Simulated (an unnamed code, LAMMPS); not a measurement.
**Molecular dynamics of glassy 96B2O3-4CaO (mol %) (117 atoms)**

Wanted: a short trajectory of glassy 96B2O3-4CaO (mol %) (117 atoms) with its pair distributions.

Method: Kohn-Sham DFT, PBEsol, PAW (set soft_2), plane waves, in the unnamed code.

This is a report of a sequence of runs, with most program output left out.

## (1) The starting structure

The cell holds 117 atoms: 46 B, 1 Ca and 70 O. Its edges and angles: a = 11.131 Å, b = 11.131 Å, c = 11.131 Å, α = 90.0°, β = 90.0°, γ = 90.0°. 117 atoms (46 B, 1 Ca, 70 O) placed at random at 1.97 g/cm³, melted at 3000 K for 20 ps at fixed volume with the Buckingham and Coulomb pair potential of Guillot and Sator (Geochim. Cosmochim. Acta 71, 1249 (2007)) with the boron terms of Wang et al. (J. Non-Cryst. Solids 498, 294 (2018)). Quenched from 3000 K to 300 K at 1000 K/ps and fixed volume, held 10 ps at zero pressure, then minimised at fixed cell.

Limits known from the start: The quench rate of 1000 K/ps is orders of magnitude faster than experiment, which tends to freeze in extra defects. The network of bonds at the start is that of the classical potential that made the cell. Sampling is at Γ alone, for a cell whose shortest periodic width is 11 Å.

## (2) The classical run that made the cell

A classical potential makes the cell.

This step: classical MD, Buckingham and Coulomb pair potential of Guillot and Sator (Geochim. Cosmochim. Acta 71, 1249 (2007)) with the boron terms of Wang et al. (J. Non-Cryst. Solids 498, 294 (2018)) (LAMMPS 22 Jul 2025 - Update 4).

Contents of in.lmp:

```
# melt-quench of B46Ca1O70
units metal
atom_style charge
boundary p p p
region box block 0 11.1882 0 11.1882 0 11.1882
create_box 3 box
mass 1 10.8100   # B
mass 2 40.0780   # Ca
mass 3 15.9990   # O
create_atoms 1 random 46 714032 NULL overlap 1.5 maxtry 2000
create_atoms 2 random 1 714039 NULL overlap 1.5 maxtry 2000
create_atoms 3 random 70 714046 NULL overlap 1.5 maxtry 2000
pair_style buck/coul/long 9.0
pair_coeff * * 0.0 1.0 0.0
pair_coeff 1 3 206941.81 0.124 35.0018   # B-O
pair_coeff 2 3 155667.70 0.178 42.2597   # Ca-O
pair_coeff 3 3 9022.79 0.265 85.0921   # O-O
pair_coeff 1 1 484.40 0.35 0.0   # B-B
set type 1 charge 1.4175
set type 2 charge 0.945
set type 3 charge -0.945
kspace_style pppm 1.0e-4
neigh_modify delay 0 every 1 check yes
thermo_style custom step time temp pe press density
thermo_modify norm yes
timestep 0.001
thermo 100
min_style cg
minimize 1e-4 1e-4 200 2000
reset_timestep 0
velocity all create 3000 714033 mom yes dist gaussian
fix lim all nve/limit 0.05
fix lan all langevin 3000 3000 0.1 714034 zero yes
thermo 500
# [... 11 lines left out ...]
thermo 3333
fix md all npt temp 300 300 0.1 iso 0 0 1
run 10000 post no
unfix md
thermo 100
min_style cg
minimize 0 1e-3 2000 20000
write_dump all custom glass.dump id type xs ys zs modify sort id
```

Run with:

```bash
$ lmp -in in.lmp -log none -nocite
```

## (3) Single point at the start

The forces at the start show how far the geometry lies from a minimum of this functional.

Contents of input.yaml:

```yaml
crystal:
  lattice:
    - [11.13139, 0.0, 0.0]
    - [0.0, 11.13139, 0.0]
    - [0.0, 0.0, 11.13139]
  atoms:
    - { symbol: B, position: [0.29335, 0.07234, 0.71325] }
    - { symbol: B, position: [0.96791, 0.99611, 0.62826] }
    - { symbol: B, position: [0.23014, 0.32969, 0.56512] }
    - { symbol: B, position: [0.79163, 0.2946, 0.75312] }
    - { symbol: B, position: [0.57508, 0.25932, 0.18027] }
    - { symbol: B, position: [0.32516, 0.24564, 0.16392] }
    - { symbol: B, position: [0.24671, 0.5148, 0.73111] }
    - { symbol: B, position: [0.64165, 0.5356, 0.62042] }
    - { symbol: B, position: [0.72671, 0.43377, 0.94042] }
    - { symbol: B, position: [0.60815, 0.60532, 0.85057] }
    - { symbol: B, position: [0.25322, 0.67193, 0.55273] }
    - { symbol: B, position: [0.68193, 0.87398, 0.3228] }
    - { symbol: B, position: [0.52448, 0.01689, 0.42442] }
    - { symbol: B, position: [0.34632, 0.9084, 0.53592] }
    - { symbol: B, position: [0.90569, 0.80471, 0.03147] }
    - { symbol: B, position: [0.99986, 0.14382, 0.03453] }
    - { symbol: B, position: [0.42697, 0.21653, 0.8483] }
    - { symbol: B, position: [0.72632, 0.95573, 0.9714] }
    - { symbol: B, position: [0.5914, 0.50851, 0.28703] }
    - { symbol: B, position: [0.12313, 0.85625, 0.30086] }
    - { symbol: B, position: [0.01298, 0.61813, 0.52201] }
    - { symbol: B, position: [0.08636, 0.00183, 0.84262] }
    - { symbol: B, position: [0.2031, 0.44292, 0.24738] }
    - { symbol: B, position: [0.94181, 0.47108, 0.70723] }
    - { symbol: B, position: [0.52747, 0.84002, 0.86004] }
    - { symbol: B, position: [0.3698, 0.19303, 0.43923] }
    - { symbol: B, position: [0.4858, 0.8024, 0.21622] }
    - { symbol: B, position: [0.97623, 0.40422, 0.31065] }
    - { symbol: B, position: [0.72694, 0.18562, 0.3553] }
    - { symbol: B, position: [0.36531, 0.88916, 0.03888] }
    - { symbol: B, position: [0.23362, 0.07706, 0.26845] }
    - { symbol: B, position: [0.12399, 0.85324, 0.0099] }
    - { symbol: B, position: [0.63578, 0.17624, 0.96991] }
    - { symbol: B, position: [0.44628, 0.53699, 0.47364] }
    - { symbol: B, position: [0.78385, 0.48401, 0.4329] }
    - { symbol: B, position: [0.2876, 0.67237, 0.26204] }
    - { symbol: B, position: [0.60786, 0.91087, 0.65581] }
    - { symbol: B, position: [0.94933, 0.13402, 0.26974] }
    - { symbol: B, position: [0.82154, 0.81325, 0.6487] }
    - { symbol: B, position: [0.90513, 0.78755, 0.39363] }
    - { symbol: B, position: [0.90286, 0.35492, 0.0772] }
    - { symbol: B, position: [0.34478, 0.43321, 0.93116] }
    - { symbol: B, position: [0.89709, 0.6642, 0.83514] }
    - { symbol: B, position: [0.69483, 0.13463, 0.5959] }
    - { symbol: B, position: [0.05492, 0.17756, 0.48119] }
    - { symbol: B, position: [0.54197, 0.51292, 0.04446] }
    - { symbol: Ca, position: [0.28237, 0.82271, 0.77148] }
    - { symbol: O, position: [0.98908, 0.52869, 0.60676] }
    - { symbol: O, position: [0.24275, 0.864, 0.04718] }
    - { symbol: O, position: [0.02632, 0.1801, 0.35851] }
    - { symbol: O, position: [0.1272, 0.26393, 0.53601] }
    - { symbol: O, position: [0.48013, 0.1336, 0.43822] }
    - { symbol: O, position: [0.81718, 0.8937, 0.03169] }
    - { symbol: O, position: [0.99538, 0.00511, 0.74982] }
    - { symbol: O, position: [0.42128, 0.88035, 0.9268] }
    - { symbol: O, position: [0.57794, 0.50514, 0.16262] }
    - { symbol: O, position: [0.29152, 0.79787, 0.55171] }
    - { symbol: O, position: [0.64442, 0.24939, 0.28403] }
    - { symbol: O, position: [0.6305, 0.52138, 0.94836] }
    - { symbol: O, position: [0.71938, 0.17873, 0.4807] }
    - { symbol: O, position: [0.79127, 0.83021, 0.36312] }
    - { symbol: O, position: [0.26918, 0.49526, 0.85306] }
    - { symbol: O, position: [0.70471, 0.51695, 0.34026] }
    - { symbol: O, position: [0.00731, 0.84275, 0.34637] }
    - { symbol: O, position: [0.95186, 0.25872, 0.0124] }
    - { symbol: O, position: [0.62927, 0.02816, 0.61488] }
    - { symbol: O, position: [0.17258, 0.9702, 0.28311] }
    - { symbol: O, position: [0.20308, 0.03575, 0.7914] }
    - { symbol: O, position: [0.33737, 0.59689, 0.48447] }
    - { symbol: O, position: [0.82694, 0.13626, 0.29703] }
    - { symbol: O, position: [0.23223, 0.41634, 0.65488] }
    - { symbol: O, position: [0.25207, 0.34509, 0.18561] }
    - { symbol: O, position: [0.5375, 0.17675, 0.89189] }
    - { symbol: O, position: [0.63848, 0.89305, 0.90713] }
    - { symbol: O, position: [0.01118, 0.08049, 0.54746] }
    - { symbol: O, position: [0.69757, 0.82555, 0.63253] }
    - { symbol: O, position: [0.44957, 0.25432, 0.17942] }
    - { symbol: O, position: [0.2811, 0.13648, 0.36941] }
    [... 33 atom lines left out ...]
    - { symbol: O, position: [0.9214, 0.68263, 0.46307] }
    - { symbol: O, position: [0.81707, 0.43005, 0.02549] }
    - { symbol: O, position: [0.93401, 0.36736, 0.1978] }
    - { symbol: O, position: [0.19873, 0.75777, 0.28429] }
    - { symbol: O, position: [0.37091, 0.31225, 0.90782] }
    - { symbol: O, position: [0.89296, 0.35591, 0.71143] }
kpoints:
  mp_grid: { grid: [1, 1, 1] }
hamiltonian:
  xc: pbesol
scf:
  occupations: { method: fermi_dirac, width: 0.078 }
output:
  forces: true
  stress: true
```

Run with:

```bash
$ dft run input.yaml --threads 4 --pin off --max-ram 8192MiB --backend cpu --events-out ev --progress --plain --runs-dir out
```

Run time: 17 s. Hardware: 4 threads of Arm Neoverse V1, shared host; peak memory 1.7 GiB.

Numbers from this run:

```
free energy            : -48161.5906 eV
free energy per atom   : -411.6375 eV/atom
SCF cycles             : 10
pressure               : -11.17 GPa
r.m.s. force component : 0.8821 eV/Å
longest force          : 4.93 eV/Å
Fermi energy           : 3.648 eV
```

The r.m.s. force component of 0.88 eV/Å and the pressure of -11 GPa set the starting point.

Neighbours are counted within 1.83 Å (O-B), 2.83 Å (O-Ca).

Length of the force by element and coordination:

```
element  coordination  atoms  mean length of the force (eV/Å)  spread  least   most
      B           all     46                             1.88   0.945  0.524   4.93
      B             3     43                             1.87   0.956  0.524   4.93
      B             4      3                             2.07   0.742   1.20   3.01
     Ca           all      1                            0.411       0  0.411  0.411
      O           all     70                            0.841   0.533  0.175   3.12
      O             2     62                            0.804   0.507  0.175   3.12
      O             3      8                             1.13   0.628  0.237   1.99
```

## (4) Dynamics at 900 K

A Nosé–Hoover thermostat steers the temperature while disturbing the dynamics little. The time step is 1.0 fs.

input.yaml: that of step 3 with these lines changed.

```diff
@@ -16 +16,8 @@
   stress: true
+md:
+  timestep: 1.0
+  n_steps: 264
+  ensemble: nvt_nose_hoover
+  temperature: 900
+  initial_velocities: maxwell_boltzmann
+  seed: 1352
```

It took 41 min on 4 threads; peak memory 1.9 GiB.

The program notes that the SCF threshold is loose for the stress and it switched symmetry off.

Rows from the run:

```
time (fs)  T (K)  potential (meV/atom)  conserved (meV/atom)
      0.0    900                   0.0                  0.00
     18.0    622                  36.3                  0.22
     35.0    819                  13.0                  0.12
     53.0    863                  10.6                  0.17
     70.0    872                  13.3                  0.21
     88.0    935                   8.6                  0.21
    106.0    971                   6.6                  0.15
    123.0    881                  20.1                  0.20
    141.0    903                  18.9                  0.27
    158.0    982                   9.3                  0.11
    176.0    882                  22.4                  0.25
    194.0    910                  18.9                  0.19
    211.0    842                  27.7                  0.31
    229.0    825                  29.8                  0.21
    246.0    912                  19.0                  0.13
    264.0    793                  34.8                  0.25
```

Mean square displacement from the first frame to the last: B 0.85 Å², Ca 1.5 Å², O 1.1 Å².

Table of mean square displacement by time lag:

```
time lag (fs)   B (Å²)  Ca (Å²)   O (Å²)
          1.0   1.8e-4   7.2e-5   1.4e-4
          6.0  0.00611  0.00260  0.00497
         11.0   0.0172  0.00870   0.0155
         17.0   0.0306   0.0205   0.0329
         28.0   0.0512   0.0538   0.0731
         33.0   0.0612   0.0733   0.0943
         39.0   0.0728   0.0997    0.122
         44.0   0.0822    0.124    0.145
         50.0   0.0960    0.155    0.176
         55.0    0.112    0.183    0.203
         61.0    0.135    0.218    0.237
         71.0    0.175    0.278    0.297
         77.0    0.198    0.314    0.334
         82.0    0.217    0.345    0.365
         88.0    0.240    0.383    0.402
         93.0    0.258    0.415    0.433
         99.0    0.280    0.455    0.470
        104.0    0.301    0.490    0.501
        115.0    0.349    0.573    0.570
        121.0    0.375    0.622    0.608
        126.0    0.396    0.664    0.640
        132.0    0.421    0.716    0.676
```

Over the second half of 264 fs the temperature averages 906 K, falling from about 966 to 869 K (means over the first and last quarter of that half). The conserved energy stays within 0.36 meV/atom, peak to peak. From first frame to last Ca has the largest mean square displacement, 1.5 Å² at the end; the farthest move is 2.91 Å. The count of bonds goes from 148 in the first frame to 144 in the last, by one set of cutoffs: 5 pairs passed out of them and 1 came within. The run spans 0.26 ps, too short for its means to be equilibrium values.

## (5) Structure statistics late in the run

The g(r) is a mean over the second half; what follows it is taken at the last frame.

Bonds before and after, by the cutoffs listed below:

```
pair  bonds before  bonds after  mean before (Å)  mean after (Å)  spread before (Å)  spread after (Å)
 O-B           141          140            1.405           1.390              0.025             0.068
O-Ca             7            4            2.522           2.331              0.127             0.288
```

Density 2.00 g/cm³, 11.79 Å³ an atom.

Mean of 14 frames. Pair distribution functions g(r), in bins of 0.2 Å:

```
r (Å)  total   O-O    O-B  O-Ca   B-B  B-Ca  Ca-Ca
 1.20   0.31  0.00   0.66  0.00  0.00  0.00   0.00
 1.40   5.25  0.00  11.18  0.00  0.00  0.00   0.00
 1.60   0.27  0.00   0.57  0.00  0.00  0.00   0.00
 1.80   0.01  0.00   0.03  0.00  0.00  0.00   0.00
 2.00   0.01  0.00   0.01  0.55  0.00  0.00   0.00
 2.20   0.40  0.95   0.02  2.92  0.17  0.00   0.00
 2.40   1.74  4.17   0.08  2.08  1.21  0.00   0.00
 2.60   0.92  0.89   0.18  0.33  3.29  0.62   0.00
 2.80   0.61  0.60   0.47  1.42  0.95  2.60   0.00
 3.00   0.77  0.77   0.93  0.32  0.26  2.09   0.00
 3.20   0.98  0.76   1.30  0.43  0.57  0.59   0.00
 3.40   0.98  0.67   1.29  0.29  0.80  1.32   0.00
 3.60   1.24  0.71   1.79  1.19  0.78  0.90   0.00
 3.80   1.12  0.80   1.40  1.71  0.99  0.77   0.00
 4.00   0.91  0.95   0.85  1.45  0.99  0.80   0.00
 4.20   0.99  1.16   0.83  1.21  1.04  1.25   0.00
 4.40   1.15  1.39   0.88  1.61  1.38  1.90   0.00
 4.60   1.15  1.44   0.88  0.98  1.33  1.29   0.00
 4.80   1.00  1.09   0.87  1.04  1.20  1.11   0.00
 5.00   0.95  0.85   0.94  1.15  1.19  0.88   0.00
 5.20   0.91  0.86   0.96  0.66  0.88  1.01   0.00
 5.40   0.99  0.93   1.14  0.67  0.73  0.91   0.00
```

Bonds by pair of elements; cutoffs follow the first minimum of g(r), held within bounds set by covalent radii, and pairs that aren't listed don't count as bonded:

```
pair A-B  cutoff (Å)  bonds  mean length (Å)  spread (Å)  shortest (Å)  B about A  A about B
     O-B        1.83    140             1.39       0.068          1.26          2       3.04
    O-Ca        2.83      4             2.33       0.288          1.98      0.057          4
```

How many atoms have how many bonded neighbours:

```
element  mean   2   3  4
      B  3.04   0  44  2
     Ca     4   0   0  1
      O  2.06  66   4  0
```

Bond angles (no mean is given where the spread exceeds 20°):

```
 angle  count  mean (°)  spread (°)
 O-B-O    144       119         6.8
 B-O-B     71       139        15.1
B-O-Ca      7         -           -
O-Ca-O      6         -           -
```

Oxygen atoms by the number of network formers (Si, P, Ge, B, Al, As, Ga) bound to them:

```
network formers bound to O  O atoms  per cent
                         0        0         0
                         1        1       1.4
                         2       68      97.1
                         3        1       1.4
```

Network units: each former by its oxygen neighbours and how many of them bridge to another former:

```
former  O neighbours  bridging O  atoms
     B             3           2      1
     B             3           3     43
     B             4           4      2
```

Bond length by coordination (bonds to H left out):

```
element  coordination  atoms  mean bond length (Å)
      B             3     44                  1.38
      B             4      2                  1.49
      O             2     66                  1.39
      O             3      4                  1.74
```

Rings of the network by King's shortest-path rule, up to 12 atoms, one path for each pair of neighbours; H, halogens, alkali and alkaline-earth atoms are left out, and the last column divides by all other atoms, bonded or not:

```
ring size (atoms)  rings  per network atom
                8      1             0.009
               12      3             0.026
```

Counting bonds as in the table, 96 % of B atoms have 3, all Ca atoms have 4 and 94 % of O atoms have 2 bonded neighbours. The O-B-O angle averages 119° with a spread of 7°. 97 % of the oxygens bridge two formers (B) and 1 % are non-bridging; 1 % join three. The commonest B unit has 3 oxygens, 3 of them shared with other formers (43 of 46 atoms). Rings of 12 atoms are the most common (75 % of those counted); sizes run from 8 to 12, where the search stops.

[end of part 1 of 2]

[Logs are printed without paths, hosts, clocks, repeated set-up lines and the standing remarks that a program may print on its own settings, such as how far it seeks lower states.]

[Hosts, paths, dates, database ids (printed as entryN), source tags and the programs' standing remarks are cut or masked in the printed files.]
